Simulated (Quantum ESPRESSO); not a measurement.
# KMnAs: a ladder in the k mesh

Two starts of KMnAs are run at each rung of the k mesh.

Program: Quantum ESPRESSO 7.5. Level of theory: LDA; plane waves with GBRV 1.5 LDA potentials, no spin-orbit coupling (settings of the first rung). Results are calculated unless marked as measured.

## 1. The structure

It takes space group P4/nmm (No. 129, tetragonal). Conventional cell: a = 4.372 Å, b = 4.372 Å, c = 7.975 Å, α = 90.00°, β = 90.00°, γ = 90.00°. Nearest to K lie 6 As at 3.40 to 4.13 Å and 4 Mn at 3.53 Å and 4 K at 3.94 Å. Mn has 4 As at 2.58 Å and 4 Mn at 3.09 Å and 4 K at 3.53 Å nearest. Nearest to As lie 4 Mn at 2.58 Å and 6 K at 3.40 to 4.13 Å and 4 As at 4.12 Å. Farther neighbours are not listed.

The cell comes from Materials Project 2023-11-01, a database of computed structures, and need not be the stable phase.

## 2. Rung 1, start ferro ++

Contents of pw.in:

```
&CONTROL
  calculation = 'scf'
  prefix = 'pwscf'
  outdir = './tmp'
  pseudo_dir = './pseudo'
  disk_io = 'nowf'
/
&SYSTEM
  ibrav = 0
  nat = 6
  ntyp = 3
  ecutwfc = 40
  ecutrho = 280
  nbnd = 43
  occupations = 'smearing'
  smearing = 'fd'
  degauss = 0.00734986
  nspin = 2
  starting_magnetization(1) = 0
  starting_magnetization(2) = 0.2333
  starting_magnetization(3) = 0
/
&ELECTRONS
  conv_thr = 1.2d-08
  electron_maxstep = 150
  mixing_beta = 0.3
/
ATOMIC_SPECIES
K      39.0983 k_lda_v1.4.uspp.F.UPF
Mn     54.9380 mn_lda_v1.5.uspp.F.UPF
As     74.9216 as_lda_v1.uspp.F.UPF
CELL_PARAMETERS bohr
   8.2616312833    0.0000000000    0.0000000000
   0.0000000000    8.2616312833    0.0000000000
   0.0000000000    0.0000000000   15.0698685350
ATOMIC_POSITIONS crystal
K       0.5000000000    0.0000000000    0.6528580000
K       0.0000000000    0.5000000000    0.3471420000
Mn      0.5000000000    0.5000000000    0.0000000000
Mn      0.0000000000    0.0000000000    0.0000000000
As      0.5000000000    0.0000000000    0.1707350000
As      0.0000000000    0.5000000000    0.8292650000
K_POINTS automatic
2 2 1 0 0 0
```

Started as:

```
$ OMP_NUM_THREADS=1 mpirun -n 2 pw.x -in pw.in > pw.out
```

The program printed:

```text
Program PWSCF v.7.5 starts

     Message from routine setup:
     using ibrav=0 with symmetry is DISCOURAGED, use correct ibrav instead

     R & G space division:  proc/nbgrp/npool/nimage =       2
     Subspace diagonalization in iterative solution of the eigenvalue problem:

     Parallelization info
     --------------------
     sticks:   dense  smooth     PW     G-vecs:    dense   smooth      PW
     Min         757     434    126                40638    17570    2798
     Max         760     435    127                40639    17575    2799
     Sum        1517     869    253                81277    35145    5597

     Using Slab Decomposition

     bravais-lattice index     =            0
     lattice parameter (alat)  =       8.2616  a.u.
     unit-cell volume          =    1028.5871 (a.u.)^3
     number of atoms/cell      =            6
     number of atomic types    =            3
     number of electrons       =        58.00
     number of Kohn-Sham states=           43
     kinetic-energy cutoff     =      40.0000  Ry
     charge density cutoff     =     280.0000  Ry
     scf convergence threshold =      1.2E-08
     mixing beta               =       0.3000
     number of iterations used =            8  plain     mixing
     Exchange-correlation= SLA  PZ   NOGX NOGC
                           (   1   1   0   0   0   0   0)

     celldm(1)=   8.261631  celldm(2)=   0.000000  celldm(3)=   0.000000
     celldm(4)=   0.000000  celldm(5)=   0.000000  celldm(6)=   0.000000

     crystal axes: (cart. coord. in units of alat)
               a(1) = (   1.000000   0.000000   0.000000 )
               a(2) = (   0.000000   1.000000   0.000000 )
               a(3) = (   0.000000   0.000000   1.824079 )

     reciprocal axes: (cart. coord. in units 2 pi/alat)
               b(1) = (  1.000000  0.000000  0.000000 )
               b(2) = (  0.000000  1.000000  0.000000 )
               b(3) = (  0.000000  0.000000  0.548222 )

     PseudoPot. # 1 for K  read from file:
     k_lda_v1.4.uspp.F.UPF
     Pseudo is Ultrasoft + core correction, Zval =  9.0

     PseudoPot. # 2 for Mn read from file:
     mn_lda_v1.5.uspp.F.UPF
     Pseudo is Ultrasoft + core correction, Zval = 15.0

     PseudoPot. # 3 for As read from file:
     as_lda_v1.uspp.F.UPF
     Pseudo is Ultrasoft + core correction, Zval =  5.0

     atomic species   valence    mass     pseudopotential
     K                 9.00    39.09830     K ( 1.00)
     Mn               15.00    54.93800     Mn( 1.00)
     As                5.00    74.92160     As( 1.00)

     Starting magnetic structure
     atomic species   magnetization
     K               0.000
     Mn              0.233
     As              0.000

     16 Sym. Ops., with inversion, found ( 8 have fractional translation)

   Cartesian axes

     site n.     atom                  positions (alat units)
         1        K      tau(   1) = (   0.5000000   0.0000000   1.1908646  )
         2        K      tau(   2) = (   0.0000000   0.5000000   0.6332144  )
         3        Mn     tau(   3) = (   0.5000000   0.5000000   0.0000000  )
         4        Mn     tau(   4) = (   0.0000000   0.0000000   0.0000000  )
         5        As     tau(   5) = (   0.5000000   0.0000000   0.3114341  )
         6        As     tau(   6) = (   0.0000000   0.5000000   1.5126449  )

     number of k points=     3  Fermi-Dirac smearing, width (Ry)=  0.0073
                       cart. coord. in units 2pi/alat
        k(    1) = (   0.0000000   0.0000000   0.0000000), wk =   0.2500000
        k(    2) = (   0.0000000  -0.5000000   0.0000000), wk =   0.5000000
        k(    3) = (  -0.5000000  -0.5000000   0.0000000), wk =   0.2500000

     Dense  grid:    81277 G-vectors     FFT dimensions: (  48,  48,  81)

     Smooth grid:    35145 G-vectors     FFT dimensions: (  36,  36,  64)

     Check: negative core charge=   -0.000018
     Generating pointlists ...
     new r_m :   0.3205 (alat units)  2.6475 (a.u.) for type    1
     new r_m :   0.2430 (alat units)  2.0075 (a.u.) for type    2
     new r_m :   0.2430 (alat units)  2.0075 (a.u.) for type    3

     Initial potential from superposition of free atoms

     starting charge      55.9939, renormalised to      58.0000
     Starting wfcs are   50 randomized atomic wfcs

     Self-consistent Calculation

     iteration #  1     ecut=    40.00 Ry     beta= 0.30
     Davidson diagonalization with overlap
     ethr =  1.00E-02,  avg # of iterations =  7.3

     total energy              =    -611.55150227 Ry
     estimated scf accuracy    <      11.94255075 Ry

     total magnetization       =     4.05 Bohr mag/cell
     absolute magnetization    =     4.75 Bohr mag/cell

     iteration #  2     ecut=    40.00 Ry     beta= 0.30
     Davidson diagonalization with overlap
     ethr =  1.00E-02,  avg # of iterations =  3.7

     total energy              =    -613.37884564 Ry
     estimated scf accuracy    <      37.75793859 Ry

     total magnetization       =     0.93 Bohr mag/cell
     absolute magnetization    =     0.95 Bohr mag/cell

     [... further iterations left out ...]

     iteration # 14     ecut=    40.00 Ry     beta= 0.30
     Davidson diagonalization with overlap
     ethr =  3.80E-10,  avg # of iterations =  2.8

     total energy              =    -615.94541982 Ry
     estimated scf accuracy    <       0.00000004 Ry

     total magnetization       =     6.71 Bohr mag/cell
     absolute magnetization    =     7.32 Bohr mag/cell

     iteration # 15     ecut=    40.00 Ry     beta= 0.30
     Davidson diagonalization with overlap
     ethr =  6.83E-11,  avg # of iterations =  5.2

     Magnetic moment per site  (integrated on atomic sphere of radius R)
     atom   1 (R=0.320)  charge=  8.0699  magn=  0.0323
     atom   2 (R=0.320)  charge=  8.0699  magn=  0.0323
     atom   3 (R=0.243)  charge= 13.3106  magn=  3.1270
     atom   4 (R=0.243)  charge= 13.3106  magn=  3.1270
     atom   5 (R=0.243)  charge=  2.9911  magn= -0.1070
     atom   6 (R=0.243)  charge=  2.9911  magn= -0.1070

     End of self-consistent calculation

     [... lines left out ...]
     the Fermi energy is     6.9864 ev

!    total energy              =    -615.94541983 Ry
     estimated scf accuracy    <          7.4E-09 Ry
     smearing contrib. (-TS)   =      -0.01430973 Ry
     internal energy E=F+TS    =    -615.93111011 Ry

     The total energy is F=E-TS. E is the sum of the following terms:
     one-electron contribution =    -470.28911371 Ry
     hartree contribution      =     249.87010479 Ry
     xc contribution           =    -132.45984351 Ry
     ewald contribution        =    -263.05225768 Ry

     total magnetization       =     6.71 Bohr mag/cell
     absolute magnetization    =     7.32 Bohr mag/cell

     convergence has been achieved in  15 iterations

=------------------------------------------------------------------------------=
   JOB DONE.
=------------------------------------------------------------------------------=
```

The job ended after 26 s (2 MPI ranks of Intel Xeon 6975P-C (Granite Rapids), shared host; peak memory 0.43 GiB).

Spin moment in the atom's sphere by atom:

```tsv
atom	spin moment in the atom's sphere (μB)
K1	0.03
K2	0.03
Mn3	3.13
Mn4	3.13
As5	-0.11
As6	-0.11
```

Read from the output:

| Item | Value |
| --- | --- |
| magnetization | 6.71 μB |
| final state | ferromagnetic |

## 3. Rung 1, start antiferro +-

Edit pw.in of step 2 so:

```diff
@@ -10,6 +10,6 @@
   nat = 6
-  ntyp = 3
+  ntyp = 4
   ecutwfc = 40
   ecutrho = 280
-  nbnd = 43
+  nbnd = 39
   occupations = 'smearing'
@@ -20,3 +20,4 @@
   starting_magnetization(2) = 0.2333
-  starting_magnetization(3) = 0
+  starting_magnetization(3) = -0.2333
+  starting_magnetization(4) = 0
 /
@@ -29,3 +30,4 @@
 K      39.0983 k_lda_v1.4.uspp.F.UPF
-Mn     54.9380 mn_lda_v1.5.uspp.F.UPF
+Mn1    54.9380 mn_lda_v1.5.uspp.F.UPF
+Mn2    54.9380 mn_lda_v1.5.uspp.F.UPF
 As     74.9216 as_lda_v1.uspp.F.UPF
@@ -38,4 +40,4 @@
 K       0.0000000000    0.5000000000    0.3471420000
-Mn      0.5000000000    0.5000000000    0.0000000000
-Mn      0.0000000000    0.0000000000    0.0000000000
+Mn1     0.5000000000    0.5000000000    0.0000000000
+Mn2     0.0000000000    0.0000000000    0.0000000000
 As      0.5000000000    0.0000000000    0.1707350000
```

The program printed:

```text
     [... lines left out ...]
Program PWSCF v.7.5 starts
     [... lines left out ...]
     number of atoms/cell      =            6
     [... lines left out ...]
     number of electrons       =        58.00
     number of Kohn-Sham states=           39
     kinetic-energy cutoff     =      40.0000  Ry
     charge density cutoff     =     280.0000  Ry
     scf convergence threshold =      1.2E-08
     [... lines left out ...]
      8 Sym. Ops. (no inversion) found
     [... lines left out ...]
     number of k points=     3  Fermi-Dirac smearing, width (Ry)=  0.0073
     [... lines left out ...]
     iteration # 18     ecut=    40.00 Ry     beta= 0.30
     [... lines left out ...]
     Magnetic moment per site  (integrated on atomic sphere of radius R)
     atom   1 (R=0.320)  charge=  8.0609  magn= -0.0000
     atom   2 (R=0.320)  charge=  8.0609  magn= -0.0000
     atom   3 (R=0.243)  charge= 13.2915  magn=  3.4575
     atom   4 (R=0.243)  charge= 13.2908  magn= -3.4574
     atom   5 (R=0.243)  charge=  3.0232  magn=  0.0000
     atom   6 (R=0.243)  charge=  3.0232  magn=  0.0000
     [... lines left out ...]
     the Fermi energy is     6.9096 ev
!    total energy              =    -615.97965463 Ry
     estimated scf accuracy    <          2.2E-09 Ry
     smearing contrib. (-TS)   =      -0.00493465 Ry
     [... lines left out ...]
     total magnetization       =    -0.00 Bohr mag/cell
     absolute magnetization    =     7.72 Bohr mag/cell
     convergence has been achieved in  18 iterations
```

Elapsed: 34 s, on 2 MPI ranks; peak memory 0.43 GiB.

Spin moment in the atom's sphere by atom:

```tsv
atom	spin moment in the atom's sphere (μB)
K1	0.00
K2	0.00
Mn3	3.46
Mn4	-3.46
As5	0.00
As6	0.00
```

Numbers from this step:

```
magnetization : 0 μB
final state   : antiferromagnetic
```

## 4. Rung 2, start ferro ++

Contents of pw.in:

```
&CONTROL
  calculation = 'scf'
  prefix = 'pwscf'
  outdir = './tmp'
  pseudo_dir = './pseudo'
  disk_io = 'nowf'
/
&SYSTEM
  ibrav = 0
  nat = 6
  ntyp = 3
  ecutwfc = 40
  ecutrho = 280
  nbnd = 43
  occupations = 'smearing'
  smearing = 'fd'
  degauss = 0.00734986
  nspin = 2
  starting_magnetization(1) = 0
  starting_magnetization(2) = 0.2333
  starting_magnetization(3) = 0
/
&ELECTRONS
  conv_thr = 1.2d-08
  electron_maxstep = 150
  mixing_beta = 0.3
/
ATOMIC_SPECIES
K      39.0983 k_lda_v1.4.uspp.F.UPF
Mn     54.9380 mn_lda_v1.5.uspp.F.UPF
As     74.9216 as_lda_v1.uspp.F.UPF
CELL_PARAMETERS bohr
   8.2616312833    0.0000000000    0.0000000000
   0.0000000000    8.2616312833    0.0000000000
   0.0000000000    0.0000000000   15.0698685350
ATOMIC_POSITIONS crystal
K       0.5000000000    0.0000000000    0.6528580000
K       0.0000000000    0.5000000000    0.3471420000
Mn      0.5000000000    0.5000000000    0.0000000000
Mn      0.0000000000    0.0000000000    0.0000000000
As      0.5000000000    0.0000000000    0.1707350000
As      0.0000000000    0.5000000000    0.8292650000
K_POINTS automatic
4 4 2 0 0 0
```

Started as:

```
$ OMP_NUM_THREADS=1 mpirun -n 2 pw.x -nk 2 -in pw.in > pw.out
```

The program printed:

```text
     [... lines left out ...]
Program PWSCF v.7.5 starts
     [... lines left out ...]
     number of atoms/cell      =            6
     [... lines left out ...]
     number of electrons       =        58.00
     number of Kohn-Sham states=           43
     kinetic-energy cutoff     =      40.0000  Ry
     charge density cutoff     =     280.0000  Ry
     scf convergence threshold =      1.2E-08
     [... lines left out ...]
     16 Sym. Ops., with inversion, found ( 8 have fractional translation)
     [... lines left out ...]
     number of k points=    12  Fermi-Dirac smearing, width (Ry)=  0.0073
     [... lines left out ...]
     iteration # 15     ecut=    40.00 Ry     beta= 0.30
     [... lines left out ...]
     Magnetic moment per site  (integrated on atomic sphere of radius R)
     atom   1 (R=0.320)  charge=  8.0694  magn=  0.0369
     atom   2 (R=0.320)  charge=  8.0694  magn=  0.0369
     atom   3 (R=0.243)  charge= 13.2963  magn=  3.4943
     atom   4 (R=0.243)  charge= 13.2963  magn=  3.4943
     atom   5 (R=0.243)  charge=  3.0085  magn= -0.0397
     atom   6 (R=0.243)  charge=  3.0085  magn= -0.0397
     [... lines left out ...]
     the Fermi energy is     6.9119 ev
!    total energy              =    -615.96180957 Ry
     estimated scf accuracy    <       0.00000001 Ry
     smearing contrib. (-TS)   =      -0.01034200 Ry
     [... lines left out ...]
     total magnetization       =     7.80 Bohr mag/cell
     absolute magnetization    =     8.05 Bohr mag/cell
     convergence has been achieved in  15 iterations
```

Elapsed: 49 s, on 2 MPI ranks; peak memory 0.54 GiB; 98 s of CPU time.

Read from the output:

- magnetization: 7.798 μB
- final state: ferromagnetic
- largest moment: 3.494 μB

## 5. Rung 2, start antiferro +-

Edit pw.in of step 4 so:

```diff
@@ -10,6 +10,6 @@
   nat = 6
-  ntyp = 3
+  ntyp = 4
   ecutwfc = 40
   ecutrho = 280
-  nbnd = 43
+  nbnd = 39
   occupations = 'smearing'
@@ -20,3 +20,4 @@
   starting_magnetization(2) = 0.2333
-  starting_magnetization(3) = 0
+  starting_magnetization(3) = -0.2333
+  starting_magnetization(4) = 0
 /
@@ -29,3 +30,4 @@
 K      39.0983 k_lda_v1.4.uspp.F.UPF
-Mn     54.9380 mn_lda_v1.5.uspp.F.UPF
+Mn1    54.9380 mn_lda_v1.5.uspp.F.UPF
+Mn2    54.9380 mn_lda_v1.5.uspp.F.UPF
 As     74.9216 as_lda_v1.uspp.F.UPF
@@ -38,4 +40,4 @@
 K       0.0000000000    0.5000000000    0.3471420000
-Mn      0.5000000000    0.5000000000    0.0000000000
-Mn      0.0000000000    0.0000000000    0.0000000000
+Mn1     0.5000000000    0.5000000000    0.0000000000
+Mn2     0.0000000000    0.0000000000    0.0000000000
 As      0.5000000000    0.0000000000    0.1707350000
```

The program printed:

```text
     [... lines left out ...]
Program PWSCF v.7.5 starts
     [... lines left out ...]
     number of atoms/cell      =            6
     [... lines left out ...]
     number of electrons       =        58.00
     number of Kohn-Sham states=           39
     kinetic-energy cutoff     =      40.0000  Ry
     charge density cutoff     =     280.0000  Ry
     scf convergence threshold =      1.2E-08
     [... lines left out ...]
      8 Sym. Ops. (no inversion) found
     [... lines left out ...]
     number of k points=    12  Fermi-Dirac smearing, width (Ry)=  0.0073
     [... lines left out ...]
     iteration # 17     ecut=    40.00 Ry     beta= 0.30
     [... lines left out ...]
     Magnetic moment per site  (integrated on atomic sphere of radius R)
     atom   1 (R=0.320)  charge=  8.0623  magn= -0.0000
     atom   2 (R=0.320)  charge=  8.0623  magn= -0.0000
     atom   3 (R=0.243)  charge= 13.2900  magn=  3.5508
     atom   4 (R=0.243)  charge= 13.2893  magn= -3.5507
     atom   5 (R=0.243)  charge=  3.0232  magn=  0.0000
     atom   6 (R=0.243)  charge=  3.0232  magn=  0.0000
     [... lines left out ...]
     the Fermi energy is     6.9310 ev
!    total energy              =    -616.01481516 Ry
     estimated scf accuracy    <          9.2E-09 Ry
     smearing contrib. (-TS)   =      -0.00150739 Ry
     [... lines left out ...]
     total magnetization       =    -0.00 Bohr mag/cell
     absolute magnetization    =     7.92 Bohr mag/cell
     convergence has been achieved in  17 iterations
```

It took 56 s on 2 MPI ranks; peak memory 0.53 GiB; 1.9 min of CPU time.

This step gave:

* magnetization: 0 μB
* final state: antiferromagnetic
* largest moment: 3.551 μB

## 6. Rung 4, start ferro ++

Contents of pw.in:

```
&CONTROL
  calculation = 'scf'
  prefix = 'pwscf'
  outdir = './tmp'
  pseudo_dir = './pseudo'
  disk_io = 'nowf'
/
&SYSTEM
  ibrav = 0
  nat = 6
  ntyp = 3
  ecutwfc = 40
  ecutrho = 280
  nbnd = 43
  occupations = 'smearing'
  smearing = 'fd'
  degauss = 0.00734986
  nspin = 2
  starting_magnetization(1) = 0
  starting_magnetization(2) = 0.2333
  starting_magnetization(3) = 0
/
&ELECTRONS
  conv_thr = 1.2d-08
  electron_maxstep = 150
  mixing_beta = 0.3
/
ATOMIC_SPECIES
K      39.0983 k_lda_v1.4.uspp.F.UPF
Mn     54.9380 mn_lda_v1.5.uspp.F.UPF
As     74.9216 as_lda_v1.uspp.F.UPF
CELL_PARAMETERS bohr
   8.2616312833    0.0000000000    0.0000000000
   0.0000000000    8.2616312833    0.0000000000
   0.0000000000    0.0000000000   15.0698685350
ATOMIC_POSITIONS crystal
K       0.5000000000    0.0000000000    0.6528580000
K       0.0000000000    0.5000000000    0.3471420000
Mn      0.5000000000    0.5000000000    0.0000000000
Mn      0.0000000000    0.0000000000    0.0000000000
As      0.5000000000    0.0000000000    0.1707350000
As      0.0000000000    0.5000000000    0.8292650000
K_POINTS automatic
6 6 6 0 0 0
```

The program printed:

```text
     [... lines left out ...]
Program PWSCF v.7.5 starts
     [... lines left out ...]
     number of atoms/cell      =            6
     [... lines left out ...]
     number of electrons       =        58.00
     number of Kohn-Sham states=           43
     kinetic-energy cutoff     =      40.0000  Ry
     charge density cutoff     =     280.0000  Ry
     scf convergence threshold =      1.2E-08
     [... lines left out ...]
     16 Sym. Ops., with inversion, found ( 8 have fractional translation)
     [... lines left out ...]
     number of k points=    40  Fermi-Dirac smearing, width (Ry)=  0.0073
     [... lines left out ...]
     iteration # 17     ecut=    40.00 Ry     beta= 0.30
     [... lines left out ...]
     Magnetic moment per site  (integrated on atomic sphere of radius R)
     atom   1 (R=0.320)  charge=  8.0698  magn=  0.0364
     atom   2 (R=0.320)  charge=  8.0698  magn=  0.0364
     atom   3 (R=0.243)  charge= 13.2973  magn=  3.4575
     atom   4 (R=0.243)  charge= 13.2973  magn=  3.4575
     atom   5 (R=0.243)  charge=  3.0072  magn= -0.0432
     atom   6 (R=0.243)  charge=  3.0072  magn= -0.0432
     [... lines left out ...]
     the Fermi energy is     6.9235 ev
!    total energy              =    -615.96114498 Ry
     estimated scf accuracy    <          2.2E-09 Ry
     smearing contrib. (-TS)   =      -0.01104678 Ry
     [... lines left out ...]
     total magnetization       =     7.69 Bohr mag/cell
     absolute magnetization    =     7.96 Bohr mag/cell
     convergence has been achieved in  17 iterations
```

Wall time 2.3 min (2 MPI ranks); peak memory 0.68 GiB.

Read from the output:

```
magnetization  : 7.693 μB
final state    : ferromagnetic
largest moment : 3.457 μB
```

(Continued in part 2 of 2.)

[Logs and program files are shortened in this print: banners, set-up blocks, solver, clock and traceback lines can be left out without a mark of their own.]

[Logs are printed without paths, hosts, clocks, repeated set-up lines and the standing remarks that a program may print on its own settings, such as how far it seeks lower states.]

[Hosts, paths, dates, database ids (printed as entryN), source tags and the programs' standing remarks are cut or masked in the printed files.]

[Where a cell is said to come from a database of computed structures, the database is the Materials Project.]
